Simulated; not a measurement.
**Collinear magnetic orders of EuCo2As2**

Does EuCo2As2 prefer parallel or opposed moments?

Calculated with an electronic-structure code; PBE with U = 6 eV on Eu f; plane-wave spin-polarised DFT, collinear, PAW, self-consistent single point; PAW set soft_1.

**1. The structure**

It takes space group I4/mmm (No. 139, tetragonal). Conventional cell: a = 4.024 Å, b = 4.024 Å, c = 10.417 Å, α = 90.00°, β = 90.00°, γ = 90.00°. Nearest to Eu lie 10 As at 3.20 to 3.75 Å and 8 Co at 3.29 Å. Co has 4 As at 2.32 Å and 4 Co at 2.85 Å and 4 Eu at 3.29 Å nearest. Nearest to As lie 4 Co at 2.32 Å and 5 As at 2.92 to 3.65 Å and 5 Eu at 3.20 to 3.75 Å. Farther neighbours are not listed.

**2. Start 1: ferro +++**

The first start has every moment pointing the same way.

input.yaml reads:

```yaml
crystal:
  lattice:
    - [-2.01194419, 2.01194419, 5.20845008]
    - [2.01194419, -2.01194419, 5.20845008]
    - [2.01194419, 2.01194419, -5.20845008]
  atoms:
    - { symbol: Eu, position: [0.0, 0.0, 0.0], spin: 7.0 }
    - { symbol: Co, position: [0.75, 0.25, 0.5], spin: 2.0 }
    - { symbol: Co, position: [0.25, 0.75, 0.5], spin: 2.0 }
    - { symbol: As, position: [0.36007149, 0.36007149, 0.0] }
    - { symbol: As, position: [0.63992851, 0.63992851, 0.0] }
magnetization:
  spin_polarized: true
kpoints:
  mp_grid: { grid: [12, 12, 12] }
hamiltonian:
  xc: pbe
  hubbard:
    sites: [{ species: Eu, l: f, u_eff: 6.0 }]
    projectors: ortho-atomic
  pseudopotentials: { kind: paw, paw: { folder: soft_1 } }
scf:
  occupations: { method: fermi_dirac, width: 0.05 }
  lower_state_search: "off"
checkpoint:
  write: ground.run
  compress: false
  write_wavefunctions: false
  write_every: 100000
```

Run with:

```console
$ dft run input.yaml --threads 4 --pin off --max-ram 8192MiB --backend cpu --events-out ev --progress --plain --runs-dir out
```

Numbers of over 12 decimals in the logs are rounded to 6 here.

The program printed:

```text
basis.fft_grid_basis auto: the FFT boxes are laid along the combinations [[1, 0, 1], [0, 1, 1], [0, 0, 1]] of the cell's own vectors, 4.024, 4.024 and 5.935 Å long. The dense box has 27×27×40 points. Along the cell's own vectors, as sized, it would have 40×40×40, 2.19 times as many. Of the 16 symmetry operations that the crystal satisfies within crystal.symmetry.tolerance (time reversal apart; of a slab, those that k [...]
Engine: dft, x86_64-unknown-linux-gnu
Pseudopotentials: kind: paw
Pseudopotential: Eu, paw, valence charge 17, recommended cutoff 420 eV (normal), soft_1/Eu.paw
Pseudopotential: Co, paw, valence charge 17, recommended cutoff 420 eV (normal), soft_1/Co.paw
Pseudopotential: As, paw, valence charge 15, recommended cutoff 420 eV (normal), soft_1/As.paw
Functional definition: PBE
  parameter kappa = 0.804
  parameter beta = 0.066725
  exchange = pbe_x(kappa = kappa, mu = beta*pi^2/3)
  correlation = pbe_c(beta = beta)
Crystal: 5 atoms, lattice volume = 84.334 Å³
Basis set: ecut = 420 eV, 1645 PW (Γ), FFT grids on a1+a3, a2+a3, a3
Bands: 56, of which v1, the nominal top of the filled ones, is band 41 counted from 1 (40 counted from 0)
Symmetry: 16 space group operations
Space group: I4/mmm (ITA 139), of the structure as read, at distance tolerance 4.4e-5 Å
Magnetic group: BNS 139.531 (UNI 1191), of the structure as read, at distance tolerance 4.4e-5 Å
k-points: 163 of 1728
Non-local potential: Eu, projectors of the file, l = 0: 3, l = 1: 2, l = 2: 2, l = 3: 3
Non-local potential: Co, projectors of the file, l = 0: 3, l = 1: 2, l = 2: 3, l = 3: 1
Non-local potential: As, projectors of the file, l = 0: 2, l = 1: 2, l = 2: 3, l = 3: 1
PAW form: soft (Blöchl's): semilocal exchange-correlation on the pseudo side does not see the compensation charge
PAW one-centre angular grid: Eu, 590 points (default); XC on 64 Gauss nodes
PAW one-centre angular grid: Co, 590 points (default); XC on 64 Gauss nodes
PAW one-centre angular grid: As, 590 points (default); XC on 64 Gauss nodes
Initial density: superposition of atomic densities (chi_scale 0.1, normalization cell)
Starting moments: Σ|m| = 11 μB on 3 of 5 sites
Initial wavefunctions: pseudopotential atomic-orbital guess
Functional: x = pbe(κ = 0.804, μ = 0.219515), c = pbe(β = 0.066725)
SCF iter   1: F=—  HF=-28733.035389 eV  |F-HF|=—  |Δ(HF+E_count)|=         —  Δρ=1.97e-1 (↑1.97e-1 ↓1.96e-1)  dr2=1.56e1  dr2_m=2.62e1  M=9.086 μB ∫|m|=9.203 μB  β_m=0.30  ethr=3.10e-3  ⟨swp⟩=5.9  Hψ=63601  notcnv=0  defer=14
preconditioner: auto → Kerker (q_TF=auto, 2.710 Å⁻¹)  [metal: Δε(μ)=0.004 eV  Ē_g=10.887 eV  σ=0.050 eV  W_gap=0.02  n_scr=32 (ndim 8)  ℏωp=26.5 eV  f_vac=0.000  D(μ)=2.08/eV (n_scr^D=10)]
spin=Collinear: Kerker preconditioning applied to the charge; magnetization (m = ρ↑ − ρ↓) channel mixes plain (no charge-response kernel on spin).
SCF iter   2: F=—  HF=-28733.451384 eV  |F-HF|=—  |Δ(HF+E_count)|=   4.16e-1  Δρ=1.42e-1 (↑1.42e-1 ↓1.10e-1)  dr2=1.57e0  dr2_m=1.21e1  M=9.240 μB ∫|m|=9.461 μB  β_m=0.30  ethr=3.10e-3  ⟨swp⟩=3.3  Hψ=38391  notcnv=0  defer=1855
SCF iter   3: F=—  HF=-28733.925396 eV  |F-HF|=—  |Δ(HF+E_count)|=   4.74e-1  Δρ=9.36e-2 (↑9.36e-2 ↓8.82e-2)  dr2=2.01e0  dr2_m=6.11e0  M=9.007 μB ∫|m|=9.192 μB  β_m=0.30  ethr=1.94e-3  ⟨swp⟩=2.7  Hψ=29282  notcnv=0  defer=1938
SCF iter   4: F=—  HF=-28733.947710 eV  |F-HF|=—  |Δ(HF+E_count)|=   2.23e-2  Δρ=6.07e-2 (↑5.63e-2 ↓6.07e-2)  dr2=1.93e-1  dr2_m=2.62e0  M=8.961 μB ∫|m|=9.163 μB  β_m=0.30  ethr=1.94e-3  ⟨swp⟩=3.3  Hψ=30002  notcnv=0  defer=1924
SCF iter   5: F=—  HF=-28734.226541 eV  |F-HF|=—  |Δ(HF+E_count)|=   2.79e-1  Δρ=5.66e-2 (↑5.66e-2 ↓4.19e-2)  dr2=1.91e-1  dr2_m=1.87e0  M=8.952 μB ∫|m|=9.162 μB  β_m=0.30  ethr=2.38e-4  ⟨swp⟩=3.2  Hψ=40149  notcnv=0  defer=1923
SCF iter   6: F=—  HF=-28734.218989 eV  |F-HF|=—  |Δ(HF+E_count)|=   7.55e-3  Δρ=3.29e-2 (↑3.29e-2 ↓3.05e-2)  dr2=1.04e-1  dr2_m=7.49e-1  M=8.878 μB ∫|m|=9.082 μB  β_m=0.30  ethr=2.36e-4  ⟨swp⟩=3.6  Hψ=35286  notcnv=0  defer=1928
SCF iter   7: F=—  HF=-28734.255566 eV  |F-HF|=—  |Δ(HF+E_count)|=   3.66e-2  Δρ=2.56e-2 (↑2.17e-2 ↓2.56e-2)  dr2=3.09e-2  dr2_m=4.26e-1  M=8.796 μB ∫|m|=8.989 μB  β_m=0.30  ethr=1.28e-4  ⟨swp⟩=2.5  Hψ=30227  notcnv=0  defer=1926
SCF iter   8: F=—  HF=-28734.284100 eV  |F-HF|=—  |Δ(HF+E_count)|=   2.85e-2  Δρ=1.87e-2 (↑1.71e-2 ↓1.87e-2)  dr2=7.87e-3  dr2_m=2.44e-1  M=8.762 μB ∫|m|=8.952 μB  β_m=0.30  ethr=3.81e-5  ⟨swp⟩=2.2  Hψ=21447  notcnv=0  defer=1880
Mixer restart at iter 8: flushing history
spin-set hold released at iteration 8 (site moments contracting): the magnetisation degrees of freedom join the quasi-Newton model from the next iteration; the mixer history was flushed
SCF iter   9: F=—  HF=-28734.301952 eV  |F-HF|=—  |Δ(HF+E_count)|=   1.79e-2  Δρ=1.38e-2 (↑1.31e-2 ↓1.38e-2)  dr2=2.79e-3  dr2_m=1.40e-1  M=8.730 μB ∫|m|=8.913 μB  β_m=0.65  ethr=9.72e-6  ⟨swp⟩=2.0  Hψ=27280  notcnv=0  defer=1874
[...]
SCF iter  12: F=—  HF=-28734.328314 eV  |F-HF|=—  |Δ(HF+E_count)|=   8.50e-4  Δρ=2.16e-3 (↑2.16e-3 ↓9.69e-4)  dr2=5.99e-3  dr2_m=3.18e-4  M=8.578 μB ∫|m|=8.721 μB  β_m=0.91  ethr=3.44e-6  ⟨swp⟩=2.0  Hψ=21589  notcnv=0  defer=1840
SCF iter  13: F=—  HF=-28734.328085 eV  |F-HF|=—  |Δ(HF+E_count)|=   2.28e-4  Δρ=9.94e-4 (↑9.94e-4 ↓3.76e-4)  dr2=7.74e-4  dr2_m=2.21e-4  M=8.570 μB ∫|m|=8.708 μB  β_m=0.64  ethr=3.44e-6  ⟨swp⟩=2.2  Hψ=27956  notcnv=0  defer=1840
SCF iter  14: F=—  HF=-28734.327654 eV  |F-HF|=—  |Δ(HF+E_count)|=   4.31e-4  Δρ=2.80e-4 (↑1.89e-4 ↓2.80e-4)  dr2=1.46e-4  dr2_m=2.23e-6  M=8.565 μB ∫|m|=8.702 μB  β_m=0.82  ethr=9.56e-7  ⟨swp⟩=2.1  Hψ=28455  notcnv=0  defer=1837
SCF iter  15: F=—  HF=-28734.327649 eV  |F-HF|=—  |Δ(HF+E_count)|=   5.61e-6  Δρ=1.61e-4 (↑1.37e-4 ↓1.61e-4)  dr2=6.21e-5  dr2_m=1.27e-7  M=8.565 μB ∫|m|=8.701 μB  β_m=0.72  ethr=1.80e-7  ⟨swp⟩=1.7  Hψ=18171  notcnv=0  defer=1836
SCF iter  16: F=—  HF=-28734.327643 eV  |F-HF|=—  |Δ(HF+E_count)|=   5.05e-6  Δρ=1.62e-5 (↑1.03e-5 ↓1.62e-5)  dr2=7.44e-7  dr2_m=1.54e-8  M=8.565 μB ∫|m|=8.701 μB  β_m=0.65  ethr=7.66e-8  ⟨swp⟩=2.0  Hψ=21357  notcnv=0  defer=1836
SCF iter  17: F=—  HF=-28734.327644 eV  |F-HF|=—  |Δ(HF+E_count)|=   1.32e-7  Δρ=6.36e-6 (↑5.34e-6 ↓6.36e-6)  dr2=1.01e-7  dr2_m=4.37e-9  M=8.565 μB ∫|m|=8.701 μB  β_m=0.83  ethr=9.19e-10  ⟨swp⟩=2.1  Hψ=27969  notcnv=0  defer=1836
SCF iter  18: F=—  HF=-28734.327644 eV  |F-HF|=—  |Δ(HF+E_count)|=   2.08e-8  Δρ=6.93e-6 (↑6.93e-6 ↓6.73e-6)  dr2=1.45e-7  dr2_m=2.00e-10  M=8.565 μB ∫|m|=8.701 μB  β_m=0.89  ethr=1.23e-10  ⟨swp⟩=10.9  Hψ=75417  notcnv=0
iter 19 met the thresholds in force, and the SCF goes on: an eigenvalue changes by 1.05 meV, over its tolerance of 0.50 meV (output.eigenvalues, Limitations)
SCF iter  19: F=-28734.327644 eV  HF=-28734.327644 eV  |F-HF|=5.32e-8  |Δ(HF+E_count)|=   6.97e-9  Δρ=4.38e-6 (↑4.38e-6 ↓4.26e-6)  dr2=5.79e-8  dr2_m=1.77e-10  M=8.565 μB ∫|m|=8.701 μB  β_m=0.82  ethr=1.23e-10  ⟨swp⟩=1.5  Hψ=36895  notcnv=0
SCF iter  20: F=-28734.327644 eV  HF=-28734.327644 eV  |F-HF|=3.57e-9  |Δ(HF+E_count)|=   4.47e-9  Δρ=1.30e-6 (↑1.30e-6 ↓8.96e-7)  dr2=4.06e-9  dr2_m=1.05e-10  M=8.565 μB ∫|m|=8.701 μB  ethr=7.15e-11  ⟨swp⟩=1.5  Hψ=37567  notcnv=0
SCF 1 converged in 20 iterations: F = -28734.327644 eV  dr2 = 4.06e-9
  greatest PAW one-centre occupation: 1.001 electrons in one spin orbital (limit 2), on the Co atom at site 2 (counted from 0), in its partial waves of l = 1
SCF converged after 20 iterations
an eigenvalue changed by more than its tolerance at an iteration that met the thresholds in force, so the SCF went on 1 time: the last check found none over its tolerance
Magnetization: 8.5653 μB (44.7826 up, 36.2174 down)
Absolute magnetization: 8.7033 μB (∫|ρ↑−ρ↓|, with the PAW one-centre terms)
Spin contamination: 0.0337 ħ² per cell (⟨S²⟩ above its minimum at these occupations)
Per-site moments (μB) at R_I (Å): [(6.915364, 1.318742), (0.710398, 0.955240), (0.710398, 0.955240), (-0.00595729, 0.955240), (-0.00595729, 0.955240)]
Free energy (F): -28734.327644 eV
Harris-Foulkes:  -28734.327644 eV  (|F-HF|=3.57e-9)
Internal energy: -28734.305411 eV  (E = F + TS)
E sigma→0 (E₀):  -28734.316527 eV
Entropy (-TS):   -0.022233 eV (-4.447 meV/atom)
Fermi energy:    14.856799 eV
--- Per-component energies (eV) ---
  E_band       = -901.299012
  E_kinetic    = 1084.479131
  E_local      = -12333.271162  (includes V_loc(G=0)·N_el)
  E_nonlocal   = 773.940745
  E_hartree    = 5932.004333
  E_xc         = -475.032132
  E_vxc        = -560.556458  (∫ρ·V_xc dr)
  E_hubbard    = 0.270547  (on-site DFT+U / exact-exchange correction)
  E_vhub       = -20.270123  (the Hubbard potential's part of the band-sum identity)
  E_paw        = -13651.708877  (= ΣΔE_a)
  E_vpaw       = -1709.624486  (= ΣTr[D̂ρ^β])
  E_aug_tail   = -0.000045  (compensation charges beyond the density's cutoff)
  E_ewald      = -10064.987953
  E_smearing   = -0.022233  (= −TS)
  E_closure    = -0.000000  (closes the sum)
  Σ components = -28734.327644   (vs F -28734.327644, Δ=0.00e0)
Occupation matrices written to <dir>
```

Wall time 24 s (4 threads of Intel Xeon 6975P-C (Granite Rapids), shared host); peak memory 1.5 GiB; 91 s of CPU time.

Site moment by atom:

```csv
atom,site moment (μB)
Eu1,6.92
Co2,0.71
Co3,0.71
As4,-0.01
As5,-0.01
```

The run ends ferromagnetic, with moments up to 6.92 μB.

**3. Order 2, typed as antiferro q=(0,1/2,0) +−+−−+**

Wavevectors q are in fractions of the reciprocal vectors of the first cell as typed.

Now an order with opposed moments, at the same cutoff and smearing.

The cell is doubled to 10 atoms to hold this order.

input.yaml, the sections that differ from step 2:

```yaml
crystal:
  lattice:
    - [-2.01194419, 2.01194419, 5.20845008]
    - [4.02388838, -4.02388838, 10.41690016]
    - [2.01194419, 2.01194419, -5.20845008]
  atoms:
    - { symbol: Eu, position: [0.0, 0.0, 0.0], spin: 7.0 }
    - { symbol: Eu, position: [0.0, 0.5, 0.0], spin: -7.0 }
    - { symbol: Co, position: [0.75, 0.125, 0.5], spin: 2.0 }
    - { symbol: Co, position: [0.75, 0.625, 0.5], spin: -2.0 }
    - { symbol: Co, position: [0.25, 0.375, 0.5], spin: -2.0 }
    - { symbol: Co, position: [0.25, 0.875, 0.5], spin: 2.0 }
    - { symbol: As, position: [0.36007149, 0.180035745, 0.0] }
    - { symbol: As, position: [0.36007149, 0.680035745, 0.0] }
    - { symbol: As, position: [0.63992851, 0.319964255, 0.0] }
    - { symbol: As, position: [0.63992851, 0.819964255, 0.0] }
kpoints:
  mp_grid: { grid: [12, 6, 12] }
# magnetization, hamiltonian, scf, checkpoint: as in step 2
```

The program printed:

```text
[...]
Crystal: 10 atoms, lattice volume = 168.667 Å³
Basis set: ecut = 420 eV, 3293 PW (Γ), FFT grids on a1+a3, a2+2a3, a3
Bands: 111, of which v1, the nominal top of the filled ones, is band 81 counted from 1 (80 counted from 0)
Symmetry: 4 space group operations
[...]
k-points: 242 of 864
[...]
Starting moments: Σ|m| = 22 μB on 6 of 10 sites
Starting magnetic order: antiferromagnet; a translation exchanges its spin sublattices: spin-degenerate at every k-point
[...]
SCF iter   1: F=—  HF=-57466.025848 eV  |F-HF|=—  |Δ(HF+E_count)|=         —  Δρ=1.99e-1 (↑1.99e-1 ↓1.99e-1)  dr2=3.51e1  dr2_m=5.35e1  M=0.000 μB ∫|m|=17.954 μB  β_m=0.30  ethr=3.10e-3  ⟨swp⟩=5.6  Hψ=95571  notcnv=0  defer=8
[...]
SCF iter  20: F=-57468.416961 eV  HF=-57468.416961 eV  |F-HF|=1.04e-8  |Δ(HF+E_count)|=   5.36e-8  Δρ=1.78e-6 (↑1.78e-6 ↓1.78e-6)  dr2=1.21e-8  dr2_m=3.09e-9  M=0.000 μB ∫|m|=15.891 μB  ethr=6.17e-11  ⟨swp⟩=11.6  Hψ=146367  notcnv=0
SCF 1 converged in 20 iterations: F = -57468.416961 eV  dr2 = 1.21e-8
[...]
SCF converged after 20 iterations
Magnetization: 0.0000 μB (81.0000 up, 81.0000 down)
Absolute magnetization: 15.8926 μB (∫|ρ↑−ρ↓|, with the PAW one-centre terms)
[...]
Per-site moments (μB) at R_I (Å): [(6.891574, 1.318742), (-6.891574, 1.318742), (0.394739, 0.955240), (-0.394739, 0.955240), (-0.394739, 0.955240), (0.394739, 0.955240), (0.00326586, 0.955240), (-0.00326586, 0.955240), (-0.00326586, 0.955240), (0.00326586, 0.955240)]
Free energy (F): -57468.416961 eV
[...]
Internal energy: -57468.329518 eV  (E = F + TS)
E sigma→0 (E₀):  -57468.373239 eV
Entropy (-TS):   -0.087443 eV (-8.744 meV/atom)
Fermi energy:    14.870895 eV
[...]
Occupation matrices written to <dir>
```

Wall time 81 s (4 threads); peak memory 5.9 GiB.

Site moment by atom:

```csv
atom,site moment (μB)
Eu1,6.89
Eu2,-6.89
Co3,0.39
Co4,-0.39
Co5,-0.39
Co6,0.39
As7,0.00
As8,0.00
As9,0.00
As10,0.00
```

The run ends antiferromagnetic, with moments up to 6.89 μB, 23.8 meV an atom above the first run in free energy.

**4. Start 3: antiferro q=(0,0,1/2) +−+−+−**

A self-consistent run from these starting moments shows which magnetic state they lead to.

This order needs a doubled cell of 10 atoms.

This run holds the same structure in another cell (b 11.870 → 5.935 Å, c 5.935 → 11.870 Å).

input.yaml, the sections that differ from step 3:

```yaml
crystal:
  lattice:
    - [-2.01194419, 2.01194419, 5.20845008]
    - [2.01194419, -2.01194419, 5.20845008]
    - [4.02388838, 4.02388838, -10.41690016]
  atoms:
    - { symbol: Eu, position: [0.0, 0.0, 0.0], spin: 7.0 }
    - { symbol: Eu, position: [0.0, 0.0, 0.5], spin: -7.0 }
    - { symbol: Co, position: [0.75, 0.25, 0.25], spin: 2.0 }
    - { symbol: Co, position: [0.75, 0.25, 0.75], spin: -2.0 }
    - { symbol: Co, position: [0.25, 0.75, 0.25], spin: 2.0 }
    - { symbol: Co, position: [0.25, 0.75, 0.75], spin: -2.0 }
    - { symbol: As, position: [0.36007149, 0.36007149, 0.0] }
    - { symbol: As, position: [0.36007149, 0.36007149, 0.5] }
    - { symbol: As, position: [0.63992851, 0.63992851, 0.0] }
    - { symbol: As, position: [0.63992851, 0.63992851, 0.5] }
kpoints:
  mp_grid: { grid: [12, 12, 6] }
# magnetization, hamiltonian, scf, checkpoint: as in step 3
```

The program printed:

```text
[...]
Crystal: 10 atoms, lattice volume = 168.667 Å³
Basis set: ecut = 420 eV, 3307 PW (Γ), FFT grids on a1+a2+a3, a2, −a1+a2
Bands: 111, of which v1, the nominal top of the filled ones, is band 81 counted from 1 (80 counted from 0)
Symmetry: 4 space group operations
[...]
k-points: 154 of 864 (time reversal used)
[...]
Free energy (F): -57468.470905 eV
[...]
Internal energy: -57468.392313 eV  (E = F + TS)
E sigma→0 (E₀):  -57468.431609 eV
Entropy (-TS):   -0.078592 eV (-7.859 meV/atom)
Fermi energy:    14.891796 eV
[...]
Occupation matrices written to <dir>
[key lines of the parts left out:]
SCF converged after 18 iterations
Magnetization: 0.0000 μB (81.0000 up, 81.0000 down)
```

The job ended after 81 s (4 threads; peak memory 3.9 GiB).

Site moment by atom:

```csv
atom,site moment (μB)
Eu1,6.89
Eu2,-6.89
Co3,0.54
Co4,-0.54
Co5,0.54
Co6,-0.54
As7,0.00
As8,0.00
As9,0.00
As10,0.00
```

The run ends antiferromagnetic, with moments up to 6.89 μB, 18.4 meV an atom above the first run in free energy.

**5. Start 4: antiferro q=(1/2,1/2,1/2) +−+−−+**

The density is converged from the given moments; the state reached depends on that start.

This order needs a doubled cell of 10 atoms.

This run holds the same structure in another cell (a 5.935 → 11.870 Å, b 5.935 → 10.417 Å, c 11.870 → 4.024 Å, α 140.4 → 90.0°, β 140.4 → 70.2°, γ 57.3 → 28.6°).

input.yaml, the sections that differ from step 4:

```yaml
crystal:
  lattice:
    - [-4.02388838, 4.02388838, 10.41690016]
    - [0.0, 0.0, 10.41690016]
    - [0.0, 4.02388838, 0.0]
  atoms:
    - { symbol: Eu, position: [0.0, 0.0, 0.0], spin: 7.0 }
    - { symbol: Eu, position: [0.5, 0.0, 0.0], spin: -7.0 }
    - { symbol: Co, position: [0.0, 0.25, 0.5], spin: 2.0 }
    - { symbol: Co, position: [0.5, 0.25, 0.5], spin: -2.0 }
    - { symbol: Co, position: [0.5, 0.75, 0.5], spin: -2.0 }
    - { symbol: Co, position: [0.0, 0.75, 0.5], spin: 2.0 }
    - { symbol: As, position: [0.0, 0.36007149, 0.0] }
    - { symbol: As, position: [0.5, 0.36007149, 0.0] }
    - { symbol: As, position: [0.0, 0.63992851, 0.0] }
    - { symbol: As, position: [0.5, 0.63992851, 0.0] }
kpoints:
  mp_grid: { grid: [6, 12, 12] }
# magnetization, hamiltonian, scf, checkpoint: as in step 4
```

The program printed:

```text
[...]
Crystal: 10 atoms, lattice volume = 168.667 Å³
Basis set: ecut = 420 eV, 3291 PW (Γ)
Bands: 111, of which v1, the nominal top of the filled ones, is band 81 counted from 1 (80 counted from 0)
Symmetry: 8 space group operations
[...]
k-points: 172 of 864
[...]
Starting moments: Σ|m| = 22 μB on 6 of 10 sites
[...]
Free energy (F): -57468.402289 eV
[...]
Internal energy: -57468.285153 eV  (E = F + TS)
E sigma→0 (E₀):  -57468.343721 eV
Entropy (-TS):   -0.117136 eV (-11.714 meV/atom)
Fermi energy:    14.891158 eV
[...]
Occupation matrices written to <dir>
[key lines of the parts left out:]
SCF converged after 25 iterations
Magnetization: 0.0000 μB (81.0000 up, 81.0000 down)
```

Wall time 77 s (4 threads); peak memory 4.5 GiB; 5 min of CPU time.

The run ends antiferromagnetic, with moments up to 6.90 μB; some typed moments fell under 0.15 μB, 25.3 meV an atom above the first run in free energy.

[end of part 1 of 2]

[Logs and program files are shortened in this print: banners, set-up blocks, solver, clock and traceback lines can be left out without a mark of their own.]

[Logs are printed without paths, hosts, clocks, repeated set-up lines and the standing remarks that a program may print on its own settings, such as how far it seeks lower states.]

[Hosts, paths, dates, database ids (printed as entryN), source tags and the programs' standing remarks are cut or masked in the printed files.]

[Where a cell is said to come from a database of computed structures, the database is the Materials Project.]
